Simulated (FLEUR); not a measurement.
**Magnetic state of GdS from several starts**

Wanted: the moments of GdS and the energy of each order that was tried.

Method: PBEsol with U = 6.7 eV, J = 0.7 eV on Gd f; all-electron FLAPW, Dirac cores, scalar-relativistic bands, in FLEUR MaX-R8.1.

**1. Starting point**

The structure is cubic, space group Fm-3m (No. 225). Conventional cell: a = 5.591 Å, b = 5.591 Å, c = 5.591 Å, α = 90.00°, β = 90.00°, γ = 90.00°. Gd has 6 S at 2.80 Å nearest. Nearest to S lie 6 Gd at 2.80 Å. Farther neighbours and most contacts between anions are not listed.

Coordinates:

```cif
data_structure
_symmetry_space_group_name_H-M 'P 1'
_symmetry_Int_Tables_number 1
_cell_length_a 3.9536
_cell_length_b 3.9536
_cell_length_c 3.9536
_cell_angle_alpha 60.000
_cell_angle_beta 60.000
_cell_angle_gamma 60.000
_cell_volume 43.70
loop_
_atom_site_label
_atom_site_type_symbol
_atom_site_fract_x
_atom_site_fract_y
_atom_site_fract_z
_atom_site_occupancy
Gd1 Gd 0.00000 0.00000 0.00000 1
S2 S 0.50000 0.50000 0.50000 1
```

The cell comes from a database of computed structures and need not be the stable phase.

**2. Start 1: ferro +**

The parallel start is the test of whether parallel moments hold. The U counters the self-interaction that shrinks the moments of a localised shell.

The file n_mmp_mat seeds the f occupations with whole cubic orbitals by Hund's first rule, so that the U acts from the first pass. inpgen writes inp.xml from crystal.txt; cutoffs, mixing, functional, smearing and local orbitals are then set in the file. The k list default-1 (kpts.xml, not shown) is a Γ-centred 6×6×6 mesh; where the ranks do not divide the number of points, some are split in two of half the weight.

inp.xml

```
<?xml version="1.0" encoding="UTF-8" standalone="no"?>
<fleurInput fleurInputVersion="0.39">
   <comment>
      GdS
   </comment>
   <calculationSetup>
      <cutoffs Kmax="3.69" Gmax="11.1" GmaxXC="11.1" numbands="0"/>
      <scfLoop itmax="130" minDistance="0.0001" maxIterBroyd="15" imix="Anderson" alpha="0.05" precondParam="0.0" spinf="2.0" sdNocoIR="T"/>
      <coreElectrons ctail="T" frcor="F" kcrel="0" coretail_lmax="0"/>
      <xcFunctional name="PBEs" relativisticCorrections="F"/>
      <magnetism jspins="2"/>
      <soc l_soc="F" theta="0.0" phi="0.0" spav="F"/>
      <expertModes spex="0" secvar="F"/>
      <geometryOptimization l_f="F" forcealpha="1.0" forcemix="BFGS" epsdisp="0.00001" epsforce="0.00001"/>
      <ldaU l_linMix="F" mixParam="0.05" spinf="1.0"/>
   </calculationSetup>
   <cell>
      <bzIntegration valenceElectrons="24.0" mode="hist" fermiSmearingEnergy="0.00293995">
         <kPointListSelection listName="default-1"/>
         <xi:include xmlns:xi="http://www.w3.org/2001/XInclude" href="kpts.xml"> </xi:include>
      </bzIntegration>
      <xi:include xmlns:xi="http://www.w3.org/2001/XInclude" href="sym.xml"> </xi:include>
      <bulkLattice scale="1.0">
         <bravaisMatrix>
            <row-1>    0.0000000000000000     5.2829153233779733     5.2829153233779733</row-1>
            <row-2>    5.2829153233779733     0.0000000000000000     5.2829153233779733</row-2>
            <row-3>    5.2829153233779733     5.2829153233779733     0.0000000000000000</row-3>
         </bravaisMatrix>
      </bulkLattice>
   </cell>
   <atomSpecies>
      <species name="Gadolinium7.000" element="Gd" atomicNumber="64">
         <mtSphere radius="2.8" gridPoints="925" logIncrement="0.014"/>
         <atomicCutoffs lmax="10" lnonsphr="8"/>
         <electronConfig flipSpins="F">
            <coreConfig>(1s1/2) (2s1/2) (2p1/2) (2p3/2) (3s1/2) (3p1/2) (3p3/2) (4s1/2) (3d3/2) (3d5/2) (4p1/2) (4p3/2) (4d3/2) (4d5/2)</coreConfig>
            <valenceConfig>(5s1/2) (5p1/2) (5p3/2) (6s1/2) (4f5/2) (4f7/2) (5d3/2) (5d5/2)</valenceConfig>
            <stateOccupation state="(4f5/2)" spinUp="2.5" spinDown="0.5"/>
            <stateOccupation state="(4f7/2)" spinUp="4.0" spinDown="0.0"/>
            <stateOccupation state="(5d3/2)" spinUp="0.4" spinDown="0.0"/>
            <stateOccupation state="(5d5/2)" spinUp="0.6" spinDown="0.0"/>
         </electronConfig>
         <energyParameters s="6" p="6" d="5" f="4"/>
         <ldaU l="3" U="6.7" J="0.7" l_amf="F"/>
         <lo type="SCLO" l="0" n="5" eDeriv="0"/>
         <lo type="SCLO" l="1" n="5" eDeriv="0"/>
      </species>
      <species name="Sulfur (S)" element="S" atomicNumber="16">
         <mtSphere radius="2.03" gridPoints="671" logIncrement="0.017"/>
         <atomicCutoffs lmax="8" lnonsphr="6"/>
         <electronConfig flipSpins="F">
            <coreConfig>(1s1/2) (2s1/2) (2p1/2) (2p3/2)</coreConfig>
            <valenceConfig>(3s1/2) (3p1/2) (3p3/2)</valenceConfig>
            <stateOccupation state="(3p1/2)" spinUp="0.666667" spinDown="0.666667"/>
            <stateOccupation state="(3p3/2)" spinUp="1.333333" spinDown="1.333333"/>
         </electronConfig>
         <energyParameters s="3" p="3" d="3" f="4"/>
      </species>
   </atomSpecies>
   <atomGroups>
      <atomGroup species="Gadolinium7.000">
         <relPos label="                   1">.0000000000 .0000000000 .0000000000</relPos>
         <force calculate="T" relaxXYZ="TTT"/>
      </atomGroup>
      <atomGroup species="Sulfur (S)">
         <relPos label="                   2">1.000/2.000 1.000/2.000 1.000/2.000</relPos>
         <force calculate="T" relaxXYZ="TTT"/>
      </atomGroup>
   </atomGroups>
   <output dos="F" band="F" slice="F">
      <bandDOS minEnergy="-.5*Htr" maxEnergy="0.5*Htr" sigma="0.015" storeEVData="T"/>
      <plotting iplot="0" polar="F">
         <plot TwoD="T" vec1="  1.0  0.0  0.0" vec2="  0.0  1.0  0.0" vec3="  0.0  0.0  1.0" zero="  0.0  0.0  0.0" file="plot"/>
      </plotting>
      <moessbauerParams electricFieldGradient="F" isomerShift="F" coreHyperfine="F" valenceHyperfine="F"/>
   </output>
</fleurInput>
```

crystal.txt

```
GdS
&input film=F cartesian=F /
0.00000000000  2.79559839630  2.79559839630
2.79559839630  0.00000000000  2.79559839630
2.79559839630  2.79559839630  0.00000000000
1.8897261246
1.0 1.0 1.0

2
64 0.00000000000  0.00000000000  0.00000000000 : 7.000
16 0.50000000000  0.50000000000  0.50000000000

&kpt div1=6 div2=6 div3=6 gamma=T /
```

Run with:

```
$ OMP_NUM_THREADS=1 inpgen -f crystal.txt > inpgen.log  # inp.xml is then edited as shown
$ OMP_NUM_THREADS=1 mpirun -n 4 fleur_MPI > fleur.log
```

The log of the run:

```text
Welcome to FLEUR        (www.flapw.de)
      MaX-Release 8.1          (www.max-centre.eu)

 ========== k-point set info ==========
 Selected k-point list: default-1
 k-point list type: mesh
 6 x 6 x 6
 Number of k points: 16

 ------------Calculation Setup---------------------------
 Number of MPI-tasks      :            4
 Number of PE/node        :            4
 Number of OMP-threads    :            1
 k-points in parallel     :            4
 pe's per k-point         :            1
 No of k-point loops      :            4
 Eigenvalue solver        :       lapack
 Number of basis functions:          274
 Approximate size of matrices (H+S) per k-point:         0.001 GB
 --------------------------------------------------------
 Iteration:     1   Distance:      23.45319338 me/bohr^3
 Iteration:     2   Distance:      22.41992428 me/bohr^3
 Iteration:     3   Distance:       7.01738053 me/bohr^3
 Iteration:     4   Distance:       3.19201191 me/bohr^3
 Iteration:     5   Distance:       1.29360005 me/bohr^3
 Iteration:     6   Distance:       0.26324735 me/bohr^3
 Iteration:     7   Distance:       0.25640949 me/bohr^3
 Iteration:     8   Distance:       0.07878569 me/bohr^3
 Iteration:     9   Distance:       0.04041977 me/bohr^3
 Iteration:    10   Distance:       0.01610321 me/bohr^3
 Iteration:    11   Distance:       0.00247108 me/bohr^3
 Iteration:    12   Distance:       0.00153780 me/bohr^3
 Iteration:    13   Distance:       0.00028620 me/bohr^3
 Iteration:    14   Distance:       0.00024217 me/bohr^3
 Iteration:    15   Distance:       0.00002441 me/bohr^3

 ********************************************************************
 Run finished successfully
 Stop message:
   all done
 ********************************************************************

--- out.xml (last complete iteration) ---
<iteration numberForCurrentRun="   15" overallNumber="   15">
         [... left out ...]
         <bandgap value="0.0000000000" units="eV"/>
         <sumValenceSingleParticleEnergies value="-3.5675863705" units="Htr"/>
         <FermiEnergy value="0.3786057933" units="Htr"/>
         <valenceDensity>
            <mtCharges spin="1">
               <mtCharge atomType="1" total="11.5886807" s="1.0684827" p="2.9984294" d="0.5276141" f="6.9878095"/>
               <mtCharge atomType="2" total="2.0073919" s="0.6862906" p="1.2919123" d="0.0277511" f="0.0011868"/>
            </mtCharges>
            <mtCharges spin="2">
               <mtCharge atomType="1" total="4.5237631" s="1.0610746" p="2.9759849" d="0.4202626" f="0.0599563"/>
               <mtCharge atomType="2" total="2.0476267" s="0.6911879" p="1.3303649" d="0.0249714" f="0.0009324"/>
            </mtCharges>
            <spinDependentCharge spin="1" total="15.5431303" interstitial="1.9470577" mtSpheres="13.5960726"/>
            <spinDependentCharge spin="2" total="8.4568697" interstitial="1.8854799" mtSpheres="6.5713898"/>
            <totalCharge value="24.0000000000"/>
         </valenceDensity>
         [... left out ...]
         <allElectronCharges>
            <spinDependentCharge spin="1" total="43.5431303" interstitial="1.9471720" mtSpheres="41.5959583"/>
            <spinDependentCharge spin="2" total="36.4568697" interstitial="1.8855956" mtSpheres="34.5712741"/>
            <totalCharge value="79.9999999871"/>
         </allElectronCharges>
         <magneticMomentsInMTSpheres units="muBohr">
            <globalMagMoment atomType="1" vec="0.00000   0.00000   7.06492"/>
            <localMagMoment atomType="1" vec="0.00000   0.00000   7.06492"/>
            <globalMagMoment atomType="2" vec="0.00000   0.00000  -0.04023"/>
            <localMagMoment atomType="2" vec="0.00000   0.00000  -0.04023"/>
         </magneticMomentsInMTSpheres>
         <moessbauerParams unitsHFF="kG" unitsIS="e/bohr^3" unitsEFG="Htr/bohr^2">
         </moessbauerParams>
         <totalEnergy value="   -11675.4353904066" units="Htr">
            <sumOfEigenvalues value="    -7160.2015537236">
               <coreElectrons value="-7156.6339673531"/>
               <valenceElectrons value="-3.5675863705"/>
            </sumOfEigenvalues>
            <densityCoulombPotentialIntegral value="-19499.4629587036"/>
            <densityEffectivePotentialIntegral value="-19856.7176319658"/>
            <chargeDenXCDenIntegral value="-271.6212638552"/>
            <FockExchangeEnergyValence value="0.0000000000"/>
            <FockExchangeEnergyCore value="0.0000000000"/>
            <atomTypeDependentContributions atomType="1">
               <electronNucleiInteractionDifferentMTs value="13840.7058952917"/>
               <MadelungTerm value="-30.8426096804"/>
            </atomTypeDependentContributions>
            <atomTypeDependentContributions atomType="2">
               <electronNucleiInteractionDifferentMTs value="470.3054098719"/>
               <MadelungTerm value="-9.5139332099"/>
            </atomTypeDependentContributions>
            <dftUCorrection value="-0.7691226121"/>
            <tkbTimesEntropy value="0.0004469498"/>
            <freeEnergy value="-11675.4358373564"/>
            <extrapolationTo0K value="-11675.4356138815"/>
         </totalEnergy>
         <ldaUDensityMatrix>
            <densityMatrixFor spin="1" atomType="1" uIndex="1" l="3" U="6.70000000" J="0.70000000">
               (+0.99919,+0.00000) (+0.00000,+0.00000) (+0.00000,+0.00000) (+0.00000,+0.00000) (+0.00193,+0.00000) (+0.00000,+0.00000) (+0.00000,+0.00000)
               (+0.00000,+0.00000) (+0.99617,+0.00000) (+0.00000,+0.00000) (+0.00000,+0.00000) (+0.00000,+0.00000) (+0.00054,+0.00000) (+0.00000,+0.00000)
               (+0.00000,+0.00000) (+0.00000,+0.00000) (+0.99820,+0.00000) (+0.00000,+0.00000) (+0.00000,+0.00000) (+0.00000,+0.00000) (+0.00193,+0.00000)
               (+0.00000,+0.00000) (+0.00000,+0.00000) (+0.00000,+0.00000) (+1.00069,+0.00000) (+0.00000,+0.00000) (+0.00000,+0.00000) (+0.00000,+0.00000)
               (+0.00193,+0.00000) (+0.00000,+0.00000) (+0.00000,+0.00000) (+0.00000,+0.00000) (+0.99820,+0.00000) (+0.00000,+0.00000) (+0.00000,+0.00000)
               (+0.00000,+0.00000) (+0.00054,+0.00000) (+0.00000,+0.00000) (+0.00000,+0.00000) (+0.00000,+0.00000) (+0.99617,+0.00000) (+0.00000,+0.00000)
               (+0.00000,+0.00000) (+0.00000,+0.00000) (+0.00193,+0.00000) (+0.00000,+0.00000) (+0.00000,+0.00000) (+0.00000,+0.00000) (+0.99919,+0.00000)
            </densityMatrixFor>
            <densityMatrixFor spin="2" atomType="1" uIndex="1" l="3" U="6.70000000" J="0.70000000">
               (+0.01045,+0.00000) (+0.00000,+0.00000) (+0.00000,+0.00000) (+0.00000,+0.00000) (+0.00413,+0.00000) (+0.00000,+0.00000) (+0.00000,+0.00000)
               (+0.00000,+0.00000) (+0.00438,+0.00000) (+0.00000,+0.00000) (+0.00000,+0.00000) (+0.00000,+0.00000) (+0.00073,+0.00000) (+0.00000,+0.00000)
               (+0.00000,+0.00000) (+0.00000,+0.00000) (+0.00832,+0.00000) (+0.00000,+0.00000) (+0.00000,+0.00000) (+0.00000,+0.00000) (+0.00413,+0.00000)
               (+0.00000,+0.00000) (+0.00000,+0.00000) (+0.00000,+0.00000) (+0.01365,+0.00000) (+0.00000,+0.00000) (+0.00000,+0.00000) (+0.00000,+0.00000)
               (+0.00413,+0.00000) (+0.00000,+0.00000) (+0.00000,+0.00000) (+0.00000,+0.00000) (+0.00832,+0.00000) (+0.00000,+0.00000) (+0.00000,+0.00000)
               (+0.00000,+0.00000) (+0.00073,+0.00000) (+0.00000,+0.00000) (+0.00000,+0.00000) (+0.00000,+0.00000) (+0.00438,+0.00000) (+0.00000,+0.00000)
               (+0.00000,+0.00000) (+0.00000,+0.00000) (+0.00413,+0.00000) (+0.00000,+0.00000) (+0.00000,+0.00000) (+0.00000,+0.00000) (+0.01045,+0.00000)
            </densityMatrixFor>
         </ldaUDensityMatrix>
         <ldaUDensityMatrixConvergence>
            <distance spin="1" distance="0.000000"/>
            <distance spin="2" distance="0.000001"/>
         </ldaUDensityMatrixConvergence>
         <densityConvergence units="me/bohr^3">
            <chargeDensity spin="1" distance="0.0000113186"/>
            <chargeDensity spin="2" distance="0.0000200212"/>
            <overallChargeDensity distance="0.0000214985"/>
            <spinDensity distance="0.0000244076"/>
         </densityConvergence>
      </iteration>
```

The job ended after 9.7 s (4 MPI ranks of Intel Xeon Platinum 8488C (Sapphire Rapids), shared host; peak memory 0.24 GiB).

Numbers from this step:

| Item | Value |
| --- | --- |
| free energy | -317704.7942 eV |
| program's band gap on this mesh (in a metal only a level spacing) | 0 eV |
| magnetization | 7.086 μB |
| final state | ferromagnetic |
| largest moment | 7.065 μB |

After 15 cycles the largest moment stands at 7.06 μB.

(Continued in part 2 of 3.)

[Logs and program files are shortened in this print: banners, set-up blocks, solver, clock and traceback lines can be left out without a mark of their own.]

[Logs are printed without paths, hosts, clocks, repeated set-up lines and the standing remarks that a program may print on its own settings, such as how far it seeks lower states.]

[Hosts, paths, dates, database ids (printed as entryN), source tags and the programs' standing remarks are cut or masked in the printed files.]

[Where a cell is said to come from a database of computed structures, the database is the Materials Project.]
